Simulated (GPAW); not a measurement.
# KMgH3 (Pm-3m): changed settings of a GW run in GPAW

What do changed inputs do to GW on KMgH3 (Pm-3m)?

Program: GPAW 26.7.0. Level of theory: LDA and many-body steps on it, plane waves. Results are calculated unless marked as measured.

**1. Set-up**

The structure is cubic, space group Pm-3m (No. 221). Conventional cell: a = 4.025 Å, b = 4.025 Å, c = 4.025 Å, α = 90.00°, β = 90.00°, γ = 90.00°. Nearest to K lie 12 H at 2.85 Å. Nearest to Mg lie 6 H at 2.01 Å. Nearest to H lie 2 Mg at 2.01 Å and 8 H at 2.85 Å and 4 K at 2.85 Å. Farther neighbours are not listed.

Structure file:

```cif
data_structure
_symmetry_space_group_name_H-M 'P 1'
_symmetry_Int_Tables_number 1
_cell_length_a 4.0250
_cell_length_b 4.0250
_cell_length_c 4.0250
_cell_angle_alpha 90.000
_cell_angle_beta 90.000
_cell_angle_gamma 90.000
_cell_volume 65.21
loop_
_atom_site_label
_atom_site_type_symbol
_atom_site_fract_x
_atom_site_fract_y
_atom_site_fract_z
_atom_site_occupancy
K1 K 0.00000 0.00000 0.00000 1
Mg2 Mg 0.50000 0.50000 0.50000 1
H3 H 0.00000 0.50000 0.50000 1
H4 H 0.50000 0.00000 0.50000 1
H5 H 0.50000 0.50000 0.00000 1
```

The cell and positions come from the Crystallography Open Database and are kept as given unless a step says otherwise.

**2. Base**

This step: GPAW 26.7.0; G0W0 on LDA, plane waves, PAW.

G0W0 replaces the xc potential by the self-energy, built once from these orbitals. Only a window of levels is corrected, while the sums run over the empty bands that the input names.

run.py

```python
import json
import numpy as np
from gpaw.mpi import world
from gpaw.response.g0w0 import G0W0

gw = G0W0('full.gpw',
    filename='gw',
    kpts=[0, 4, 9],
    bands=(9, 13),
    ecut=60,
    nbands=68,
    integrate_gamma='WS',
    ppa=True)
gw.calculate()
res = {mode: {k: v for k, v in r.items() if k != 'sigma_eskwn'}
       for mode, r in gw.all_results.items()}

if world.rank == 0:
    with open('result.json', 'w') as f:
        json.dump(res, f, default=lambda x: x.tolist())
```

Run with:

```sh
$ mpirun -n 4 gpaw python run.py
```

Numbers of over 12 decimals in the logs are rounded to 6 here.

The log of the run:

```text
Using integrator: PointIntegrator
FrequencyGridDescriptor(from 0.000+0.000j to 0.000+27.211j eV, 2 points)
Nonperiodic BCs:  [False False False]
Using integrator: PointIntegrator
FrequencyGridDescriptor(from 0.000+0.000j to 0.000+27.211j eV, 2 points)
Nonperiodic BCs:  [False False False]
  ___  _ _ _
 |   || | | |
 | | || | | |
 |__ ||_____|
 |___|

BZ k-points: Symmetries present (total): 48

  [... matrices ...]
64 k-points: 4 x 4 x 4 Monkhorst-Pack grid + [1/8,1/8,1/8]
10 k-points in the irreducible part of the Brillouin zone
       k-points in crystal coordinates                weights
   0:     0.00000000    0.00000000    0.00000000          1/64
   1:     0.25000000    0.00000000    0.00000000          6/64
   2:     0.25000000    0.25000000    0.00000000         12/64
   3:     0.25000000    0.25000000    0.25000000          8/64
   4:     0.50000000    0.00000000    0.00000000          3/64
   5:     0.50000000    0.25000000    0.00000000         12/64
   6:     0.50000000    0.25000000    0.25000000         12/64
   7:     0.50000000    0.50000000    0.00000000          3/64
   8:     0.50000000    0.50000000    0.25000000          6/64
   9:     0.50000000    0.50000000    0.50000000          1/64

Distributing spins, k-points and bands (1 x 3 x 4) over 4 processes
Number of blocks: 1

Quasi particle states:
k-points (IBZ indices): [0, 4, 9]
Band range: (9, 13)
  [... matrices ...]
Computational parameters:
Plane wave cut-off: 60 eV
Number of bands: 68
Coulomb cutoff: None
Broadening: 0.1 eV

fxc modes: GW
Kernel: RPA
Using Godby-Needs plasmon-pole approximation:
  Fitting energy: i*E0, E0 = 1.000 Hartree
Summing all q:

Calculating screened Coulomb potential
No Coulomb truncation
FrequencyGridDescriptor(from 0.000+0.000j to 0.000+27.211j eV, 2 points)
Removing empty qpoint cache files...

Calculating chi0 body with:
    Ground state adapter containing:
    Number of spins: 1
    Number of kpoints: 64
    Number of irreducible kpoints: 10
    Number of completely occupied states: 11
    Number of partially occupied states: 11
    Occupied states memory: 2.3203125 M / cpu

    Linear response parametrization:
    q_c: [0.0, 0.0, 0.0]
    Number of frequency points: 2
    Planewave cutoff: 60.0
    Number of bands: 68
    Number of planewaves: 81
    Broadening (eta): 1e-06
    comm.size: 4
    kncomm.size: 4
    blockcomm.size: 1

    Memory estimate of potentially large arrays:
        chi0_wGG: 0.200226 M / cpu
Integrating chi0 body.

Symmetries of q_c:
    Direct symmetries (Uq -> q): 48
    Indirect symmetries (TUq -> q): 0
In total 48 allowed symmetries.

  [... matrices ...]
10 groups of equivalent kpoints. 84.375% reduction.

Integral kind: response function
Integrating chi0 head and wings.

Symmetries of q_c:
    Direct symmetries (Uq -> q): 48
    Indirect symmetries (TUq -> q): 0
In total 48 allowed symmetries.

  [... matrices ...]
10 groups of equivalent kpoints. 84.375% reduction.

Integral kind: response function wings

Calculating chi0 body with:
    Ground state adapter containing:
    Number of spins: 1
    Number of kpoints: 64
    Number of irreducible kpoints: 10
    Number of completely occupied states: 11
    Number of partially occupied states: 11
    Occupied states memory: 2.3203125 M / cpu

    Linear response parametrization:
[... the further q-points ...]

Results:
f:      Occupation numbers
eps:     KS-eigenvalues [eV]
vxc:     KS vxc [eV]
exx:     Exact exchange [eV]
sigma:   Self-energies [eV]
dsigma:  Self-energy derivatives
Z:       Renormalization factors
qp:      QP-energies [eV]

k-point 0 (0): (0.000, 0.000, 0.000)                GW
band       f     eps     vxc     exx   sigma  dsigma       Z      qp
                                                                   GW
   9   1.000   0.857 -10.689 -13.952   1.861  -0.254   0.797  -0.261
  10   1.000   0.857 -10.689 -13.952   1.861  -0.254   0.797  -0.261
  11   0.000   6.834  -9.807  -4.917  -3.570  -0.218   0.821   7.918
  12   0.000   6.834  -9.807  -4.917  -3.570  -0.218   0.821   7.918

k-point 1 (4): (0.500, 0.000, 0.000)                GW
band       f     eps     vxc     exx   sigma  dsigma       Z      qp
                                                                   GW
   9   1.000  -1.527 -10.283 -14.321   2.393  -0.280   0.781  -2.812
  10   1.000   1.349 -11.032 -14.256   1.809  -0.253   0.798   0.219
[...]
k-point 2 (9): (0.500, 0.500, 0.500)                GW
band       f     eps     vxc     exx   sigma  dsigma       Z      qp
                                                                   GW
[...]
10   1.000  -0.811 -10.632 -14.545   2.295  -0.274   0.785  -2.080
  11   0.000   3.407 -10.169  -5.895  -3.050  -0.208   0.828   4.420
  12   0.000   6.692  -9.279  -4.456  -3.559  -0.213   0.825   7.735
```

Elapsed: 26 s, on 4 MPI ranks of Arm Neoverse V1, shared host; peak memory 1.3 GiB.

This step gave:

```yaml
g0w0_gap_on_the_points_computed: 4.201 eV
least_direct_g0w0_gap_on_the_computed_points: 6.500 eV
z_at_the_valence_top: 0.7981
z_at_the_conduction_bottom: 0.8275
starting_gap_on_the_mesh: 2.058 eV
k_of_the_valence_top: 0.5, 0, 0
k_of_the_conduction_bottom: 0.5, 0.5, 0.5
```

The gap on the mesh goes from 2.06 eV to 4.20 eV, a correction of +2.14 eV.

**3. Fewer bands**

Edit run.py of step 2 so:

```diff
@@ -9,4 +9,4 @@
     bands=(9, 13),
-    ecut=60,
-    nbands=68,
+    ecut=80,
+    nbands=15,
     integrate_gamma='WS',
```

Run with:

```sh
$ mpirun -n 4 gpaw python run.py
```

The log of the run:

```text
Using integrator: PointIntegrator
FrequencyGridDescriptor(from 0.000+0.000j to 0.000+27.211j eV, 2 points)
Nonperiodic BCs:  [False False False]
Using integrator: PointIntegrator
FrequencyGridDescriptor(from 0.000+0.000j to 0.000+27.211j eV, 2 points)
Nonperiodic BCs:  [False False False]
  ___  _ _ _
 |   || | | |
 | | || | | |
 |__ ||_____|
 |___|

BZ k-points: Symmetries present (total): 48

  [... matrices ...]
64 k-points: 4 x 4 x 4 Monkhorst-Pack grid + [1/8,1/8,1/8]
10 k-points in the irreducible part of the Brillouin zone
       k-points in crystal coordinates                weights
   0:     0.00000000    0.00000000    0.00000000          1/64
   1:     0.25000000    0.00000000    0.00000000          6/64
   2:     0.25000000    0.25000000    0.00000000         12/64
[...]
8:     0.50000000    0.50000000    0.25000000          6/64
   9:     0.50000000    0.50000000    0.50000000          1/64

Distributing spins, k-points and bands (1 x 3 x 4) over 4 processes
Number of blocks: 1

Quasi particle states:
k-points (IBZ indices): [0, 4, 9]
Band range: (9, 13)
  [... matrices ...]
Computational parameters:
Plane wave cut-off: 80 eV
Number of bands: 15
Coulomb cutoff: None
Broadening: 0.1 eV

fxc modes: GW
Kernel: RPA
Using Godby-Needs plasmon-pole approximation:
  Fitting energy: i*E0, E0 = 1.000 Hartree
Summing all q:

Calculating screened Coulomb potential
No Coulomb truncation
FrequencyGridDescriptor(from 0.000+0.000j to 0.000+27.211j eV, 2 points)
Removing empty qpoint cache files...

Calculating chi0 body with:
    Ground state adapter containing:
    Number of spins: 1
    Number of kpoints: 64
    Number of irreducible kpoints: 10
    Number of completely occupied states: 11
    Number of partially occupied states: 11
[...]
chi0_wGG: 0.263947 M / cpu
Integrating chi0 body.

Symmetries of q_c:
    Direct symmetries (Uq -> q): 48
    Indirect symmetries (TUq -> q): 0
In total 48 allowed symmetries.

  [... matrices ...]
10 groups of equivalent kpoints. 84.375% reduction.

Integral kind: response function
Integrating chi0 head and wings.

Symmetries of q_c:
    Direct symmetries (Uq -> q): 48
    Indirect symmetries (TUq -> q): 0
In total 48 allowed symmetries.

  [... matrices ...]
10 groups of equivalent kpoints. 84.375% reduction.

Integral kind: response function wings

Calculating chi0 body with:
    Ground state adapter containing:
    Number of spins: 1
    Number of kpoints: 64
    Number of irreducible kpoints: 10
    Number of completely occupied states: 11
    Number of partially occupied states: 11
    Occupied states memory: 2.3203125 M / cpu

    Linear response parametrization:
[... the further q-points ...]

Results:
f:      Occupation numbers
eps:     KS-eigenvalues [eV]
vxc:     KS vxc [eV]
exx:     Exact exchange [eV]
sigma:   Self-energies [eV]
dsigma:  Self-energy derivatives
Z:       Renormalization factors
qp:      QP-energies [eV]

k-point 0 (0): (0.000, 0.000, 0.000)                GW
band       f     eps     vxc     exx   sigma  dsigma       Z      qp
                                                                   GW
   9   1.000   0.857 -10.689 -13.952   2.514  -0.241   0.806   0.253
  10   1.000   0.857 -10.689 -13.952   2.514  -0.241   0.806   0.253
  11   0.000   6.834  -9.807  -4.917  -1.545  -0.178   0.849   9.675
[...]
k-point 1 (4): (0.500, 0.000, 0.000)                GW
band       f     eps     vxc     exx   sigma  dsigma       Z      qp
                                                                   GW
[...]
k-point 2 (9): (0.500, 0.500, 0.500)                GW
band       f     eps     vxc     exx   sigma  dsigma       Z      qp
                                                                   GW
[...]
11   0.000   3.407 -10.169  -5.895  -1.504  -0.188   0.842   5.739
  12   0.000   6.692  -9.279  -4.456  -1.846  -0.181   0.847   9.212
```

Elapsed: 13 s, on 4 MPI ranks; peak memory 1.3 GiB.

This step gave:

```
G0W0 gap on the points computed              : 4.989 eV
least direct G0W0 gap on the computed points : 7.389 eV
Z at the valence top                         : 0.8129
Z at the conduction bottom                   : 0.8418
starting gap on the mesh                     : 2.058 eV
k of the valence top                         : 0.5, 0, 0
k of the conduction bottom                   : 0.5, 0.5, 0.5
```

**4. Unknown treatment of q = 0**

Edit run.py of step 3 so:

```diff
@@ -10,4 +10,4 @@
     ecut=80,
-    nbands=15,
-    integrate_gamma='WS',
+    nbands=105,
+    integrate_gamma='analytic',
     ppa=True)
```

Run with:

```sh
$ mpirun -n 4 gpaw python run.py
```

The log of the run:

```text

--- the script ended with ---
KeyError: 'analytic'
```

The job ended after 12 s (4 MPI ranks; peak memory 0.48 GiB).

The run stopped with an error after 12 s.

The fault put into this input: unknown treatment of q = 0.

**5. Side by side**

Times are wall times on 4 MPI ranks of Arm Neoverse V1, shared host, good to a factor of about two.

| run | mesh | bands | screening cutoff (eV) | DFT gap (eV) | gap on the mesh (eV) | direct (eV) | time |
| --- | --- | --- | --- | --- | --- | --- | --- |
| base | 4×4×4 | 68 | 60 | 2.058 | 4.201 | 6.500 | 26 s |
| fewer bands | 4×4×4 | 15 | 80 | 2.058 | 4.989 | 7.389 | 13 s |

**6. Results**

```json
{"base": "4.201 eV", "fewer bands": "4.989 eV", "known limits": "not at the basis limit; coarse k mesh"}
```

In words: Fewer bands: +0.788 eV against base (keys changed: ecut_chi and nbands; the shift is their joint effect). Bands and cutoff are finite, so the gap is not at the basis limit. The miss can reach some tenths of an eV and take either sign; the mesh is an error of its own. These stock PAW sets were not made for GW. In the G0W0 runs levels were corrected at 3 k points alone, so a gap called «on the mesh» is the least over those, and an edge elsewhere would be missed. The 4×4×4 mesh is coarse for this cell, which bears on the long-range parts of exchange and screening. This is the ideal cubic cell; many perovskites, halides above all, are cubic only on average, and local tilts or off-centring can widen the gap.

[Paths, hosts, dates, memory and timing lines, banners, echoed tables and standing remarks are left out of the program output.]

[Logs are printed without paths, hosts, clocks, repeated set-up lines and the standing remarks that a program may print on its own settings, such as how far it seeks lower states.]

[Runs of the session that timed out or met a known fault of the program may be left out.]

[Hosts, paths, dates, database ids (printed as entryN), source tags and the programs' standing remarks are cut or masked in the printed files.]
